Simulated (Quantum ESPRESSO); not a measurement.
# AlN (P6_3mc): potentials for phonons, part 3 of 3

Wanted: the same phonon run on AlN (P6_3mc) at several levels.

Quantum ESPRESSO 7.5; DFT LDA, scalar-relativistic, plane waves, PseudoDojo norm-conserving pseudopotentials.

So far, highest mode moved by the LO-TO term (cm⁻¹): step 7 (modes along a direction of q (1 0 0)) 921.

The database entry behind the starting cell differs from later determinations by our own check (inner coordinate u about 0.002 short), so it need not match the best structure at ambient conditions.

### 8. Modes along a direction of q (0 0 1)

Contents of dynmat.in:

```
 &input
    fildyn='g.dyn',
    asr='crystal',
    fileig='dynmat.eig',
    q(1)=0.0,
    q(2)=0.0,
    q(3)=1.0,
 /
```

Command:

```console
$ dynmat.x -in dynmat.in > dynmat.out
```

The program printed:

```text
[banners, grids, parts of the stress and lines that vanish by symmetry left out]
[banner, memory and clock lines left out]
Program DYNMAT v.7.5

     Reading Dynamical Matrix from file g.dyn
     ...Force constants read
     ...epsilon and Z* read
     Acoustic Sum Rule: || Z*(ASR) - Z*(orig)|| =    1.318674E-03
     Acoustic Sum Rule: ||dyn(ASR) - dyn(orig)||=    6.059623E-06

     Polarizability (A^3 units)
     multiply by 0.467386 for Clausius-Mossotti correction
        10.809067    0.000000    0.000000
         0.000000   10.809067   -0.000000
         0.000000   -0.000000   11.503489

     IR activities are in (D/A)^2/amu units

# mode   [cm-1]    [THz]      IR
    1     -0.00   -0.0000    0.0000
    2     -0.00   -0.0000    0.0000
[...]
11    735.90   22.0616    0.0000
   12    895.54   26.8477   35.6676

[end of the log left out, with the tail of the file of modes that dynmat.x writes under the same name]
```

Elapsed: 0.45 s, on 1 thread of Arm Neoverse V1, shared host.

This step gave:

* highest mode moved by the LO-TO term: 895.5 cm⁻¹

Zone-centre frequencies as printed; negative means imaginary. Modes:

```csv
mode,frequency (cm⁻¹)
1,0
2,0
3,0
4,241.6
5,241.6
6,554.9
7,672.9
8,672.9
9,683.5
10,683.5
11,735.9
12,895.5
```

The field moves one mode, from 625 to 896 cm⁻¹; the others stay.

### 9. Modes along a direction of q (1 1 1)

Contents of dynmat.in:

```
 &input
    fildyn='g.dyn',
    asr='crystal',
    fileig='dynmat.eig',
    q(1)=1.0,
    q(2)=1.0,
    q(3)=1.0,
 /
```

Command:

```console
$ dynmat.x -in dynmat.in > dynmat.out
```

The program printed:

```text
[banners, grids, parts of the stress and lines that vanish by symmetry left out]
[banner, memory and clock lines left out]
Program DYNMAT v.7.5

     Reading Dynamical Matrix from file g.dyn
     ...Force constants read
     ...epsilon and Z* read
     Acoustic Sum Rule: || Z*(ASR) - Z*(orig)|| =    1.318674E-03
     Acoustic Sum Rule: ||dyn(ASR) - dyn(orig)||=    6.059623E-06

     Polarizability (A^3 units)
     multiply by 0.467386 for Clausius-Mossotti correction
        10.809067    0.000000    0.000000
         0.000000   10.809067   -0.000000
         0.000000   -0.000000   11.503489

     IR activities are in (D/A)^2/amu units

# mode   [cm-1]    [THz]      IR
    1     -0.00   -0.0000    0.0000
    2     -0.00   -0.0000    0.0000
[...]
11    735.90   22.0616    0.0000
   12    913.23   27.3780   32.6566

[end of the log left out, with the tail of the file of modes that dynmat.x writes under the same name]
```

The job ended after 0.45 s (1 thread).

This step gave:

```
highest mode moved by the LO-TO term : 913.2 cm⁻¹
```

Zone-centre frequencies as printed; negative means imaginary. Modes:

```csv
mode,frequency (cm⁻¹)
1,0
2,0
3,0
4,241.6
5,241.6
6,554.9
7,644.5
8,672.9
9,672.9
10,683.5
11,735.9
12,913.2
```

The field moves 2 modes; the highest of them now lies at 913 cm⁻¹, where the highest that moved away lay at 684.

### 10. Relaxation, LDA, JTH PAW

Each level has its own equilibrium cell, and frequencies belong to that cell.

The potential files change with the level, under the same file names as before.

This step: DFT LDA, scalar-relativistic, plane waves, JTH PAW pseudopotentials (Quantum ESPRESSO 7.5).

Contents of relax.in:

```
 &control
    calculation='vc-relax',
    prefix='x',
    outdir='./tmp',
    pseudo_dir='./pseudo',
    tprnfor=.true.,
    tstress=.true.,
    forc_conv_thr=2.0d-05,
    etot_conv_thr=1.0d-07,
    nstep=40,
 /
 &system
    ibrav=4,
    celldm(1)=5.82420106,
    celldm(3)=1.60065709,
    nat=4,
    ntyp=2,
    ecutwfc=60,
    ecutrho=300.0,
    occupations='fixed',
    nbnd=10,
 /
 &electrons
    conv_thr=1.0d-11,
    mixing_beta=0.7,
    electron_maxstep=100,
 /
 &ions
 /
 &cell
    press_conv_thr=0.2,
 /
ATOMIC_SPECIES
 Al     26.9815  Al.upf
 N      14.0070  N.upf
ATOMIC_POSITIONS crystal
 Al     0.333333333   0.666666667  -0.000976068
 Al     0.666666667   0.333333333   0.499023932
 N      0.333333333   0.666666667   0.380976068
 N      0.666666667   0.333333333   0.880976068
K_POINTS automatic
 9 9 4 0 0 0
```

Command:

```console
$ OMP_NUM_THREADS=1 mpirun -n 8 pw.x -nk 8 -in relax.in > relax.out
```

The program printed:

```text
[banners, grids, parts of the stress and lines that vanish by symmetry left out]
[banner, memory and clock lines left out]
Program PWSCF v.7.5

[...]
kinetic-energy cutoff     =      60.0000  Ry
     charge density cutoff     =     300.0000  Ry
     scf convergence threshold =      1.0E-11
[...]
energy convergence thresh.=      1.0E-07
     force convergence thresh. =      2.0E-05
     press convergence thresh. =      2.0E-01
     Exchange-correlation= SLA PW NOGX NOGC
                           (   1   4   0   0   0   0   0)
[...]
12 Sym. Ops. (no inversion) found ( 6 have fractional translation)
[...]
number of k points=    36
[...]
End of self-consistent calculation
[...]
highest occupied, lowest unoccupied level (ev):     7.1555   11.6290
!    total energy              =    -130.56716488 Ry
[...]
press convergence thresh. =      2.0E-01
     Exchange-correlation= SLA PW NOGX NOGC
                           (   1   4   0   0   0   0   0)
[...]
12 Sym. Ops. (no inversion) found ( 6 have fractional translation)
[...]
number of k points=    36
[...]
End of self-consistent calculation
[...]
highest occupied, lowest unoccupied level (ev):     7.1109   11.5466
!    total energy              =    -130.56720552 Ry
[...]
convergence has been achieved in  13 iterations
[...]
atom    1 type  1   force =    -0.00000000    0.00000000    0.00001056
     atom    2 type  1   force =    -0.00000000   -0.00000000    0.00001056
     atom    3 type  2   force =     0.00000000   -0.00000000   -0.00001056
     atom    4 type  2   force =    -0.00000000    0.00000000   -0.00001056
     Total force =     0.000021     Total SCF correction =     0.000000
[...]
total   stress  (Ry/bohr**3)                   (kbar)     P=       -0.04
[...]
XML data file, charge density, pseudopotentials, collected wavefunctions
```

Run time: 9.7 s. Hardware: 8 MPI ranks.

Relaxation path:

```csv
step,energy less that of the first step (eV),largest force (eV/Å),pressure (GPa),volume (Å³)
1,0.0000,0.0018,0.89,40.58
2,-0.0005,0.0004,-0.08,40.77
3,-0.0005,0.0004,0.00,40.75
4,-0.0005,0.0003,0.00,40.75
5,-0.0006,0.0003,0.00,40.75
```

| conventional cell, symmetrised | before | after | change |
| --- | --- | --- | --- |
| a (Å) | 3.082 | 3.086 | +0.1 % |
| b (Å) | 3.082 | 3.086 | +0.1 % |
| c (Å) | 4.933 | 4.940 | +0.1 % |
| volume (Å³/atom) | 10.15 | 10.19 | +0.4 % |

The relaxed structure:

```
Al N
1.0
     3.08637    0.00000    0.00000
    -1.54319    2.67287    0.00000
     0.00000    0.00000    4.93995
Al N
2 2
Direct
  0.33333 0.66667 0.99902
  0.66667 0.33333 0.49902
  0.33333 0.66667 0.38098
  0.66667 0.33333 0.88098
```

Read from the output:

- volume per atom: 10.19 Å³
- pressure: -0.003667 GPa
- gap on the k-mesh: 4.436 eV

The volume changes by +0.4 % from the cell with which this run began.

### 11. Ground state, LDA, JTH PAW

Contents of scf.in:

```
 &control
    calculation='scf',
    prefix='x',
    outdir='./tmp',
    pseudo_dir='./pseudo',
    tprnfor=.true.,
    tstress=.true.,
 /
 &system
    ibrav=4,
    celldm(1)=5.83239399,
    celldm(3)=1.60056818,
    nat=4,
    ntyp=2,
    ecutwfc=50.0,
    ecutrho=250.0,
    occupations='fixed',
    nbnd=10,
 /
 &electrons
    conv_thr=1.0d-12,
    mixing_beta=0.7,
    electron_maxstep=100,
 /
ATOMIC_SPECIES
 Al     26.9815  Al.upf
 N      14.0070  N.upf
ATOMIC_POSITIONS crystal
 Al     0.333333333   0.666666667  -0.000983616
 Al     0.666666667   0.333333333   0.499016384
 N      0.333333333   0.666666667   0.380983616
 N      0.666666667   0.333333333   0.880983616
K_POINTS automatic
 9 9 4 0 0 0
```

Command:

```console
$ OMP_NUM_THREADS=1 mpirun -n 8 pw.x -nk 8 -in scf.in > scf.out
```

The program printed:

```text
[banners, grids, parts of the stress and lines that vanish by symmetry left out]
[banner, memory and clock lines left out]
Program PWSCF v.7.5

[...]
kinetic-energy cutoff     =      50.0000  Ry
     charge density cutoff     =     250.0000  Ry
     scf convergence threshold =      1.0E-12
[...]
Exchange-correlation= SLA PW NOGX NOGC
                           (   1   4   0   0   0   0   0)
[...]
12 Sym. Ops. (no inversion) found ( 6 have fractional translation)
[...]
number of k points=    36
[...]
End of self-consistent calculation
[...]
highest occupied, lowest unoccupied level (ev):     7.1106   11.5463
!    total energy              =    -130.56681237 Ry
[...]
convergence has been achieved in  12 iterations
[...]
atom    1 type  1   force =     0.00000000    0.00000000    0.00000773
     atom    2 type  1   force =     0.00000000    0.00000000    0.00000773
     atom    3 type  2   force =     0.00000000    0.00000000   -0.00000773
     atom    4 type  2   force =     0.00000000    0.00000000   -0.00000773
     Total force =     0.000015     Total SCF correction =     0.000000
[...]
total   stress  (Ry/bohr**3)                   (kbar)     P=       -2.23
[...]
XML data file, charge density, pseudopotentials, collected wavefunctions
```

It took 3 s on 8 MPI ranks.

This step gave:

* pressure: -0.2237 GPa

### 12. Linear response at Γ, LDA, JTH PAW

It starts from a fresh copy of the ground state of step 11.

Contents of ph.in:

```
phonons
 &inputph
    prefix='x',
    outdir='./tmp',
    fildyn='g.dyn',
    tr2_ph=1.0d-18,
    epsil=.true.,
 /
0.000000000000 0.000000000000 0.000000000000
```

Command:

```console
$ OMP_NUM_THREADS=1 mpirun -n 8 ph.x -nk 8 -in ph.in > ph.out
```

The program printed:

```text
[banners, grids, parts of the stress and lines that vanish by symmetry left out]
[banner, memory and clock lines left out]
Program PHONON v.7.5

[...]
Exchange-correlation= PW
                           (   1   4   0   0   0   0   0)
[...]
kinetic-energy cut-off    =      50.0000  Ry
     charge density cut-off    =     250.0000  Ry
     convergence threshold     =      1.0E-18
[...]
Exchange-correlation= PW
                           (   1   4   0   0   0   0   0)
[...]
q = (   0.0000000   0.0000000   0.0000000 )
     13 Sym.Ops. (with q -> -q+G )
     G cutoff =  215.4140  (  18389 G-vectors)     FFT grid: ( 30, 30, 48)
     G cutoff =  172.3312  (  13105 G-vectors)  smooth grid: ( 27, 27, 48)
     number of k points=    36
[...]
Mode symmetry, C_6v (6mm)  point group:
[...]
Dielectric constant
[...]
End of electric fields calculation
          Dielectric constant in cartesian axis
[...]
freq (    2) =      -0.068942 [THz] =      -2.299650 [cm-1]
     freq (    3) =      -0.068942 [THz] =      -2.299650 [cm-1]
     freq (    4) =       7.199198 [THz] =     240.139397 [cm-1]
     freq (    5) =       7.199198 [THz] =     240.139397 [cm-1]
     freq (    6) =      16.597529 [THz] =     553.633986 [cm-1]
     freq (    7) =      18.683943 [THz] =     623.229249 [cm-1]
     freq (    8) =      20.095262 [THz] =     670.305792 [cm-1]
     freq (    9) =      20.095262 [THz] =     670.305792 [cm-1]
     freq (   10) =      20.424454 [THz] =     681.286452 [cm-1]
     freq (   11) =      20.424454 [THz] =     681.286452 [cm-1]
     freq (   12) =      21.968370 [THz] =     732.785957 [cm-1]
[...]
Mode symmetry, C_6v (6mm)  point group:
     freq (   1-   1) =         -3.4  [cm-1]   --> A_1             I+R
     freq (   2-   3) =         -2.3  [cm-1]   --> E_1             I+R
     freq (   4-   5) =        240.1  [cm-1]   --> E_2             R
     freq (   6-   6) =        553.6  [cm-1]   --> B_1
     freq (   7-   7) =        623.2  [cm-1]   --> A_1             I+R
     freq (   8-   9) =        670.3  [cm-1]   --> E_2             R
     freq (  10-  11) =        681.3  [cm-1]   --> E_1             I+R
     freq (  12-  12) =        732.8  [cm-1]   --> B_1
```

The job ended after 58 s (8 MPI ranks; 7.6 min of CPU time).

This step gave:

```yaml
miss_of_the_charge_sum_rule: 0.005720 e
largest_acoustic_frequency_at_the_zone_centre_before_the_sum_rule: -3.45 cm⁻¹
highest_optical_zone_centre_mode_no_lo_to_term: 732.8 cm⁻¹
lowest_optical_zone_centre_mode: 240.1 cm⁻¹
mean_high_frequency_dielectric_constant: 4.472
largest_born_charge_in_size_third_of_the_trace: 2.567 e
```

Born charge (rows field, columns displacement), before the sum rule (e), principal values of the symmetric part by kind of site:

| atom | atoms with these values | low | middle | high | mean |
| --- | --- | --- | --- | --- | --- |
| Al1 | 2 | 2.51 | 2.51 | 2.68 | 2.57 |
| N3 | 2 | -2.67 | -2.51 | -2.51 | -2.57 |

In full for N3:

```
-2.51  0.00  0.00
 0.00 -2.51  0.00
 0.00  0.00 -2.67
```

The acoustic modes at Γ come out as far as 3.5 cm⁻¹ from zero, where they should vanish, a small numerical error; the Born charges miss their sum rule by 0.0057 e, which is good.

### 13. Zone-centre analysis, LDA, JTH PAW

Contents of dynmat.in:

```
 &input
    fildyn='g.dyn',
    asr='crystal',
    fileig='dynmat.eig',
    lperm=.true.,
 /
```

Command:

```console
$ dynmat.x -in dynmat.in > dynmat.out
```

The program printed:

```text
[banners, grids, parts of the stress and lines that vanish by symmetry left out]
[banner, memory and clock lines left out]
Program DYNMAT v.7.5

     Reading Dynamical Matrix from file g.dyn
     ...Force constants read
     ...epsilon and Z* read
     Acoustic Sum Rule: || Z*(ASR) - Z*(orig)|| =    3.445459E-03
     Acoustic Sum Rule: ||dyn(ASR) - dyn(orig)||=    3.664796E-05
     A direction for q was not specified:TO-LO splitting will be absent

     Polarizability (A^3 units)
     multiply by 0.463526 for Clausius-Mossotti correction
        11.023541    0.000000    0.000000
         0.000000   11.023541   -0.000000
[...]
IR activities are in (D/A)^2/amu units

# mode   [cm-1]    [THz]      IR
    1     -0.00   -0.0000    0.0000
    2     -0.00   -0.0000    0.0000
[...]
11    681.29   20.4245   31.5921
   12    732.79   21.9684    0.0000

Electronic dielectric permittivity tensor (relative, adimensional)
[...]
... with zone-center polar mode contributions
[...]
-0.000000    7.961448    0.000000
         0.000000    0.000000    9.440150

[end of the log left out, with the tail of the file of modes that dynmat.x writes under the same name]
```

It took 0.45 s on 1 thread.

Numbers from this step:

- mean static dielectric constant: 8.454

Unit eigenvectors of the mass-weighted matrix after the sum rule; no LO-TO term. The modes at Γ (shares of kinetic energy by element, %):

| mode | frequency (cm⁻¹) | symmetry | Al % | N % |
| --- | --- | --- | --- | --- |
| 1 | 0.0 | acoustic | 66 | 34 |
| 2 | 0.0 | acoustic | 66 | 34 |
| 3 | 0.0 | acoustic | 66 | 34 |
| 4 | 240.1 | E2 | 71 | 29 |
| 5 | 240.1 | E2 | 71 | 29 |
| 6 | 553.6 | B1 | 100 | 0 |
| 7 | 623.2 | A1 | 34 | 66 |
| 8 | 670.3 | E2 | 29 | 71 |
| 9 | 670.3 | E2 | 29 | 71 |
| 10 | 681.3 | E1 | 34 | 66 |
| 11 | 681.3 | E1 | 34 | 66 |
| 12 | 732.8 | B1 | 0 | 100 |

With LDA and JTH PAW the highest optical mode lies at 733 cm⁻¹, -0.4 % from the first level, in a cell 0.4 % larger.

### 14. All levels side by side

Crystal sum rule. Levels:

| functional | potentials | ecutwfc (Ry) | k mesh | volume (Å³/atom) | pressure (GPa) | gap (eV) | optical mode 1 (cm⁻¹) | optical mode 2 (cm⁻¹) | optical mode 3 (cm⁻¹) | optical mode 4 (cm⁻¹) | optical mode 5 (cm⁻¹) | optical mode 6 (cm⁻¹) | optical mode 7 (cm⁻¹) | optical mode 8 (cm⁻¹) | optical mode 9 (cm⁻¹) | mean ε∞ | CPU time (s) |
| --- | --- | --- | --- | --- | --- | --- | --- | --- | --- | --- | --- | --- | --- | --- | --- | --- | --- |
| LDA | PseudoDojo norm-conserving | 84 | 9x9x4 | 10.15 | 0.01 | 4.493 | 241.6 | 241.6 | 554.9 | 625.4 | 672.9 | 672.9 | 683.5 | 683.5 | 735.9 | 4.419 | 970.1 |
| LDA | JTH PAW | 50 | 9x9x4 | 10.19 | -0.22 | 4.436 | 240.1 | 240.1 | 553.6 | 623.2 | 670.3 | 670.3 | 681.3 | 681.3 | 732.8 | 4.472 | 481.1 |

### 15. Summary of results

```json
{
  "space group after relaxation": "P6_3mc",
  "volume per atom": "10.1 Å³",
  "gap on the k-mesh": "4.49 eV",
  "highest optical zone-centre mode (no LO-TO term)": "735.9 cm⁻¹",
  "lowest optical zone-centre mode": "241.6 cm⁻¹",
  "highest mode moved by the LO-TO term": "920.8 cm⁻¹",
  "mean high-frequency dielectric constant": "4.42",
  "largest Born charge in size (third of the trace)": "2.56 e",
  "mean static dielectric constant": "8.38",
  "imaginary optical modes at the zone centre, first level (no q mesh in this session)": "none",
  "highest listed optical mode, LDA with PseudoDojo NC": "735.9 cm⁻¹",
  "highest listed optical mode, LDA with JTH PAW": "732.8 cm⁻¹"
}
```

What this shows: Counted from their means, the levels span 0.4 % in volume and 0.4 % in the highest listed mode, with one functional throughout. Left out of this account: PBE+D3(BJ) with GBRV ultrasoft, since it is gradient-corrected and no frozen-mode check or second program bears its response out; PBE with PseudoDojo NC, since it is gradient-corrected and no frozen-mode check or second program bears its response out; Wu-Cohen GGA with GBRV ultrasoft, since it is gradient-corrected and no frozen-mode check or second program bears its response out; vdW-DF-cx with GBRV ultrasoft, since it is gradient-corrected and no frozen-mode check or second program bears its response out. What is said of the levels holds for those shown. At the LDA level the optical modes of AlN (P6_3mc) at the zone centre (no LO-TO term) run from 242 to 736 cm⁻¹. Along the directions run, the highest mode that the macroscopic field moves lies at 921 cm⁻¹. Lattice motion raises the mean dielectric constant from 4.419 to 8.377. The Born charge of N is -2.562 e against a formal charge of -3, somewhat under it. Of the 9 optical modes, 4 are Raman active alone, 2 are silent and 3 are both infrared and Raman active. These are harmonic frequencies at zero temperature: anharmonic shifts and linewidths and thermal expansion are left out.

Calculation against experiment:

```
                                     quantity  measured  LDA PseudoDojo norm-conserving, Quantum ESPRESSO  LDA JTH, Quantum ESPRESSO
                       lattice constant a (Å)     3.111                                    3.082 (-0.9 %)             3.086 (-0.8 %)
Raman mode, E2(low), bond-bending E2^1 (cm⁻¹)       249                                      242 (-3.0 %)               240 (-3.6 %)
                    Raman mode, A1(TO) (cm⁻¹)       610                                      625 (+2.5 %)               623 (+2.2 %)
            Raman mode, E2(high), E2^2 (cm⁻¹)       657                                      673 (+2.4 %)               670 (+2.0 %)
                    Raman mode, E1(TO) (cm⁻¹)       669                                      684 (+2.2 %)               681 (+1.8 %)
```

Measured values from arxiv:1112.6088 (2011) and arxiv:cond-mat/0301045 (2003).

**Verdict.** Measured modes were matched to the nearest mode of that symmetry; at LDA PseudoDojo norm-conserving, Quantum ESPRESSO, 4 of them have a partner, and the computed frequencies miss them by 2.5 % on average (mean signed +1.0 %), which is good agreement. The lattice constant a is off by -0.9 % at LDA PseudoDojo norm-conserving, Quantum ESPRESSO: fair agreement. The grades are ours: good and fair within 0.7 and 1.5 % for the lattice constant a and 3 and 7 % for the Raman mode. For lattice constants and Raman mode the calculation has a static lattice, without zero-point motion or thermal expansion (measured at up to 300 K).

[Host names and launcher messages were left out of these logs when they were recorded.]

[Logs are printed without paths, hosts, clocks, repeated set-up lines and the standing remarks that a program may print on its own settings, such as how far it seeks lower states.]

[Hosts, paths, dates, database ids (printed as entryN), source tags and the programs' standing remarks are cut or masked in the printed files.]
